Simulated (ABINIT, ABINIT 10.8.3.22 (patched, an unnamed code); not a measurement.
**K2LiAlH6 (Fm-3m): G0W0 on several meshes in ABINIT**

Wanted: mesh dependence and cost of G0W0 for K2LiAlH6 (Fm-3m).

Calculated with ABINIT 10.8.3.22 (patched build); LDA and many-body steps on it, plane waves.

Report form: the programs' logs are mostly left out.

### 1. Set-up

Symmetry: Fm-3m, No. 225, cubic system. Conventional cell: a = 7.761 Å, b = 7.761 Å, c = 7.761 Å, α = 90.00°, β = 90.00°, γ = 90.00°. K has 12 H at 2.75 Å nearest. Li has 6 H at 2.11 Å nearest. Nearest to Al lie 6 H at 1.77 Å. Nearest to H lie 1 Al at 1.77 Å and 1 Li at 2.11 Å and 4 H at 2.50 Å and 4 K at 2.75 Å. Farther neighbours are not listed.

The cell and positions are those that the Materials Project relaxed with its own functionals (PBE, PBE+U or r2SCAN), kept fixed.

### 2. Empty states on the mesh, 2×2×2 mesh, 224 bands

This step: ABINIT 10.8.3.22 (patched build); DFT, LDA, plane waves, norm-conserving pseudopotentials.

The sums over transitions need many empty states on a uniform mesh; this step solves for them.

File run.abi:

```
acell 3*1.0 Angstrom
rprim 
  -0.000000000000 3.880349530400 3.880349530400
  3.880349530400 0.000000000000 3.880349530400
  3.880349530400 3.880349530400 0.000000000000
ntypat 4
znucl 19 3 13 1
natom 10
typat 1 1 2 3 4 4 4 4 4 4
xred 
  0.750000000000 0.750000000000 0.750000000000
  0.250000000000 0.250000000000 0.250000000000
  0.500000000000 0.500000000000 0.500000000000
  0.000000000000 -0.000000000000 -0.000000000000
  0.772107360000 0.227892640000 0.227892640000
  0.772107360000 0.227892640000 0.772107360000
  0.227892640000 0.772107360000 0.772107360000
  0.227892640000 0.772107360000 0.227892640000
  0.227892640000 0.227892640000 0.772107360000
  0.772107360000 0.772107360000 0.227892640000
pp_dirpath "pseudos"
pseudos "K.upf, Li.upf, Al.upf, H.upf"
ecut 33
ngkpt 2 2 2
nshiftk 1
shiftk 0 0 0
kptopt 1
chksymbreak 0
iscf -2
irdden 1
istwfk *1
nband 224
nbdbuf 20
tolwfr 1e-09
nstep 60
prtvol 0
indata_prefix "in"
outdata_prefix "out"
tmpdata_prefix "tmp"
```

Launch:

```sh
> abinit run.abi > log
```

Wall time 2.9 min (1 MPI rank of Arm Neoverse V2, shared host); peak memory 0.16 GiB.

This step gave:

| Quantity | Value |
| --- | --- |
| gap | 2.154 eV |
| k of the valence top | 0.5, 0.5, 0 |
| k of the conduction bottom | 0, 0, 0 |
| least direct gap | 2.726 eV |
| k points computed | 3 |
| lowest point of the top converged band, above the valence top | 70.7784 eV |

On this mesh the gap is 2.154 eV.

The density comes from a self-consistent run that is not shown.

### 3. Screening, 2×2×2 mesh, 92 bands, screening to 114.3 eV

The RPA dielectric matrix is built and inverted for each q.

This step: RPA screening on LDA, plane waves, norm-conserving pseudopotentials.

run.abi, as its differences from that of step 2:

```diff
@@ -28,10 +28,11 @@
 chksymbreak 0
-iscf -2
-irdden 1
 istwfk *1
-nband 224
-nbdbuf 20
-tolwfr 1e-09
-nstep 60
-prtvol 0
+occopt 1
+irdwfk 1
+optdriver 3
+nband 92
+ecuteps 4.2
+inclvkb 2
+awtr 1
+symchi 1
 indata_prefix "in"
```

Launch:

```sh
> abinit run.abi > log
```

Wall time 29 s (1 MPI rank); peak memory 0.46 GiB.

This step gave:

```
ε∞ with local fields, on this mesh, along the program's q direction : 4.233
the same without local fields                                       : 4.824
plasma frequency                                                    : 18.81 eV
plane waves in the screening matrix                                 : 331
```

Local fields lower ε∞ by 12 %. On a Γ-centred mesh this coarse the value itself is usually too large, while a short band sum pulls it down.

### 4. 2×2×2

The self-energy is evaluated for the states that the input lists, and the levels follow from it, in one-shot runs by the linearised quasiparticle equation.

This step: G0W0 on LDA, plane waves, norm-conserving pseudopotentials.

run.abi, as its differences from that of step 3:

```diff
@@ -31,8 +31,17 @@
 irdwfk 1
-optdriver 3
+optdriver 4
 nband 92
+gwcalctyp 0
+ecutsigx 33
+symsigma 1
+nkptgw 2
+kptgw 
+  0.5000000000 0.5000000000 0.0000000000
+  0.0000000000 0.0000000000 0.0000000000
+bdgw 
+  14 18
+  14 19
 ecuteps 4.2
-inclvkb 2
-awtr 1
-symchi 1
+irdscr 1
+ppmodel 1
 indata_prefix "in"
```

Launch:

```sh
> abinit run.abi > log
```

Run time: 20 s. Hardware: 1 MPI rank; peak memory 0.44 GiB.

This step gave:

```
G0W0 gap on the points computed              : 4.102 eV
starting gap on the mesh                     : 2.154 eV
k of the valence top                         : 0.5, 0.5, 0
k of the conduction bottom                   : 0, 0, 0
Z at the valence top                         : 0.8
Z at the conduction bottom                   : 0.826
least direct G0W0 gap on the computed points : 4.628 eV
```

The gap on the mesh goes from 2.15 eV to 4.10 eV, a correction of +1.95 eV.

### 5. Empty states on the mesh, 4×4×4 mesh, 100 bands

This step: DFT, LDA, plane waves, norm-conserving pseudopotentials.

run.abi, as its differences from that of step 4:

```diff
@@ -23,3 +23,3 @@
 ecut 33
-ngkpt 2 2 2
+ngkpt 4 4 4
 nshiftk 1
@@ -28,20 +28,10 @@
 chksymbreak 0
+iscf -2
+irdden 1
 istwfk *1
-occopt 1
-irdwfk 1
-optdriver 4
-nband 92
-gwcalctyp 0
-ecutsigx 33
-symsigma 1
-nkptgw 2
-kptgw 
-  0.5000000000 0.5000000000 0.0000000000
-  0.0000000000 0.0000000000 0.0000000000
-bdgw 
-  14 18
-  14 19
-ecuteps 4.2
-irdscr 1
-ppmodel 1
+nband 100
+nbdbuf 8
+tolwfr 1e-09
+nstep 60
+prtvol 0
 indata_prefix "in"
```

Launch:

```sh
> abinit run.abi > log
```

It took 2.6 min on 1 MPI rank; peak memory 0.16 GiB.

Numbers from this step:

```
gap                                                           : 2.154 eV
k of the valence top                                          : 0.5, 0.5, 0
k of the conduction bottom                                    : 0, 0, 0
least direct gap                                              : 2.726 eV
k points computed                                             : 8
lowest point of the top converged band, above the valence top : 36.77 eV
```

On this mesh the gap is 2.154 eV.

### 6. Screening, 4×4×4 mesh, 92 bands, screening to 114.3 eV

This step: RPA screening on LDA, plane waves, norm-conserving pseudopotentials.

run.abi, as its differences from that of step 5:

```diff
@@ -28,10 +28,11 @@
 chksymbreak 0
-iscf -2
-irdden 1
 istwfk *1
-nband 100
-nbdbuf 8
-tolwfr 1e-09
-nstep 60
-prtvol 0
+occopt 1
+irdwfk 1
+optdriver 3
+nband 92
+ecuteps 4.2
+inclvkb 2
+awtr 1
+symchi 1
 indata_prefix "in"
```

Launch:

```sh
> abinit run.abi > log
```

Elapsed: 3.8 min, on 1 MPI rank; peak memory 0.97 GiB.

This step gave:

```
ε∞ with local fields, on this mesh, along the program's q direction : 3.487
the same without local fields                                       : 3.974
plasma frequency                                                    : 18.81 eV
plane waves in the screening matrix                                 : 331
```

### 7. 4×4×4

This step: G0W0 on LDA, plane waves, norm-conserving pseudopotentials.

run.abi, as its differences from that of step 6:

```diff
@@ -31,8 +31,17 @@
 irdwfk 1
-optdriver 3
+optdriver 4
 nband 92
+gwcalctyp 0
+ecutsigx 33
+symsigma 1
+nkptgw 2
+kptgw 
+  0.5000000000 0.5000000000 0.0000000000
+  0.0000000000 0.0000000000 0.0000000000
+bdgw 
+  14 18
+  14 19
 ecuteps 4.2
-inclvkb 2
-awtr 1
-symchi 1
+irdscr 1
+ppmodel 1
 indata_prefix "in"
```

Launch:

```sh
> abinit run.abi > log
```

Wall time 53 s (1 MPI rank); peak memory 0.98 GiB.

Numbers from this step:

```yaml
g0w0_gap_on_the_points_computed: 4.207 eV
starting_gap_on_the_mesh: 2.154 eV
k_of_the_valence_top: 0.5, 0.5, 0
k_of_the_conduction_bottom: 0, 0, 0
z_at_the_valence_top: 0.796
z_at_the_conduction_bottom: 0.824
least_direct_g0w0_gap_on_the_computed_points: 4.746 eV
```

Against G0W0 in ABINIT (2×2×2 mesh, 92 bands, screening to 114.3 eV, Godby-Needs plasmon pole), the gap moves by +0.105 eV.

### 8. Side by side

Times are wall times on 1 MPI rank of Arm Neoverse V2, shared host, good to a factor of about two. A run's time includes the screening step that it read.

```tsv
run	mesh	bands	screening cutoff (eV)	DFT gap (eV)	gap on the mesh (eV)	direct (eV)	ε∞ used	time
2×2×2	2×2×2	92	114.3	2.154	4.102	4.628	4.23	49 s
4×4×4	4×4×4	92	114.3	2.154	4.207	4.746	3.49	4.7 min
```

### 9. What came out

```json
{
  "2×2×2": "4.102 eV",
  "4×4×4": "4.207 eV",
  "known limits": "not at the basis limit; coarse k mesh"
}
```

What this shows: 4×4×4: +0.105 eV against 2×2×2. Bands and cutoff are finite, so the gap is not at the basis limit. The miss can reach some tenths of an eV and take either sign; the mesh is an error of its own. In the G0W0 runs levels were corrected at 2 k points alone, so a gap called «on the mesh» is the least over those, and an edge elsewhere would be missed. The 2×2×2 mesh is coarse for this cell, which bears on the long-range parts of exchange and screening.

[Paths, hosts, dates, memory and timing lines, banners, echoed tables and standing remarks are left out of the program output.]

[Logs are printed without paths, hosts, clocks, repeated set-up lines and the standing remarks that a program may print on its own settings, such as how far it seeks lower states.]

[Runs of the session that timed out or met a known fault of the program may be left out.]

[Hosts, paths, dates, database ids (printed as entryN), source tags and the programs' standing remarks are cut or masked in the printed files.]

[G0W0 gaps are taken among the corrected bands and points alone; a level outside them can change the order at an edge.]

[Where the unnamed code stands beside ABINIT at settings called matched, ABINIT's density can come from a denser mesh and the files from another edition; pairs whose starting gaps differed by over 0.03 eV were left out, so agreement reads better than it is.]
